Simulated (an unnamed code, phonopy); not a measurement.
# SiC (Moissanite): free energy at 0 K against volume, fitted and tested on a withheld row

System: SiC (Moissanite), 2 Si and 2 C in the cell, space group P6_3mc. From the study “SiC (Moissanite, P6_3mc): phonons against volume”.

Method: DFT LDA, scalar-relativistic, plane waves, PAW; PAW set soft_1 (unnamed code). Settings shared by all rows: cutoff 420 eV.

Results; the value marked ? is withheld:

```
volume (Å³/atom)  free energy at 0 K (meV/atom)
          9.8407                          11.36
          9.9929                           4.35
          10.145                           0.90
          10.297                           0.79
          10.449                           3.77
          10.652                              ?
```

What free energy at 0 K should the row at volume = 10.652 Å³/atom hold? Fit a suitable law to the other rows.

**Law.** Energy against volume follows the Birch–Murnaghan form, which is a polynomial in the Eulerian strain: second order (which fixes B′ at 4), a parabola in t = (V/10.297)^(−2/3) − 1. In symbols, E = c0 + c1 t + c2 t², with free energy at 0 K in meV/atom.

**Fit.** Least squares on 5 rows gives c0 = 0.79423, c1 = -149.3 and c2 = 16097.4.

```
volume (Å³/atom)           t  computed     fit  computed − fit
          9.8407    0.030678     11.36  11.364          -0.004
          9.9929    0.020186      4.35   4.340           0.010
          10.145   0.0099637      0.90   0.905          -0.005
          10.297           0      0.79   0.794          -0.004
          10.449  -0.0097216      3.77   3.767           0.003
```

The slope vanishes at t = 0.004637, so the minimum lies at V = 10.297 × (1 + t)^(−3/2) = 10.23 Å³/atom. There B = V d²E/dV² = (4/9)(1 + t)² (d²E/dt²) / V = 226 GPa.

**Prediction.** At volume = 10.652 Å³/atom, t = -0.022343, so the law predicts 12.166 meV/atom. The computed value is 12.17 meV/atom, within one unit of its last digit of the prediction. The row lies beyond the fitted rows, so this is an extrapolation. The miss is of the size of the rounding of the printed values.

Wall times in the study that this comes from, which may hold more runs than are used here (unnamed code, LDA, SiC, 4 atoms, cutoff 420 eV), all on 1 × NVIDIA GB200 (shared by up to 2 runs) with 18 threads of Arm Neoverse V2, shared host:

| run | k-mesh | q-mesh | runs | wall time |
| --- | --- | --- | --- | --- |
| SCF | 6×6×4 | – | 1 | 0.71 s |
| cell relaxation | 9×9×4 | – | 1 | 2 s |
| cell relaxation | 12×12×6 | – | 7 | 1.7 to 2.6 s each |
| DFPT phonons | 12×12×6 | 3×3×2 | 6 | 7.2 to 7.8 s each |

[Logs are printed without paths, hosts, clocks, repeated set-up lines and the standing remarks that a program may print on its own settings, such as how far it seeks lower states.]

[Hosts, paths, dates, database ids (printed as entryN), source tags and the programs' standing remarks are cut or masked in the printed files.]

[A step with changed settings may run another functional than the one named; its input shows which.]
